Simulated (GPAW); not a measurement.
Two runs for the Al K edge of atom 1 in AlN (P6_3mc). Run A: GPAW, PBE, full core hole (charged cell), 16-atom cell with 5.9 Å between holes, 5×5×5 k points, dipole transitions, Gaussian full width 0.9 eV up to 4 eV, rising linearly to 3.5 eV at 25 eV. Run B differs in one choice.

Energy from the lowest empty level; intensity scaled to a mean of 1 over the first 20 eV:

```
E (eV)     A     B
  -2.0  0.00  0.00
  -1.0  0.00  0.00
   0.0  0.02  0.06
   1.0  0.73  1.18
   2.0  1.63  1.43
   3.0  0.84  0.58
   4.0  0.66  0.67
   5.0  1.34  1.31
   6.0  1.63  1.57
   7.0  2.10  2.05
   8.0  1.27  1.32
   9.0  0.83  0.85
  10.0  1.12  1.08
  11.0  1.18  1.24
  12.0  0.78  0.92
  13.0  0.50  0.56
  14.0  0.55  0.52
  15.0  0.64  0.61
  16.0  0.72  0.66
  17.0  0.91  0.79
  18.0  1.06  1.00
  19.0  0.98  1.07
  20.0  0.78  0.94
  21.0  0.61  0.74
  22.0  0.49  0.58
  23.0  0.42  0.47
  24.0  0.43  0.42
  25.0  0.54  0.46
  26.0  0.69  0.60
  27.0  0.79  0.75
```

The database entry behind the starting cell differs from later determinations by our own check (inner coordinate u about 0.002 short), so it need not match the best structure at ambient conditions.

Q: What was changed?
a) the k mesh of the field
b) the volume of the cell
c) the plane-wave cutoff
d) the broadening

(b): run B changes the volume scale from 1 to 0.94. The scaled spectrum changes by 13 % r.m.s. The highest intensity below 16 eV goes from 6.8 eV (2.12) to 6.9 eV (2.07). Other settings could leave a like mark; this is the one that was changed.

Run times and hardware (GPAW, PBE, AlN, cutoff 500 eV), all on 4 MPI ranks of AMD EPYC 9B45 (Zen 5), shared host:

| run | atoms | k-mesh | spectrum's k-mesh | empty bands | core hole | wall time |
| --- | --- | --- | --- | --- | --- | --- |
| SCF | 4 | 9×9×5 | – | – | – | 6 s |
| core-level spectrum | 16 | 4×4×4 | 5×5×5 | 102 | FCH | 85 s |
| core-level spectrum | 16 | 4×4×4 | 5×5×5 | 96 | FCH | 78 s |

[Banner, clock and machine lines of the logs are left out without a mark of their own.]

[Logs are printed without paths, hosts, clocks, repeated set-up lines and the standing remarks that a program may print on its own settings, such as how far it seeks lower states.]

[Hosts, paths, dates, database ids (printed as entryN), source tags and the programs' standing remarks are cut or masked in the printed files.]

[Lists of maxima count a maximum above −3 eV only where it reaches 4 % of the highest in the window and stands out from its surroundings by 2 % of it (1.5 % where it reaches 55 %); shoulders and weaker maxima are passed over, and of the rest the first, up to two pre-edge ones and the few strongest are named.]
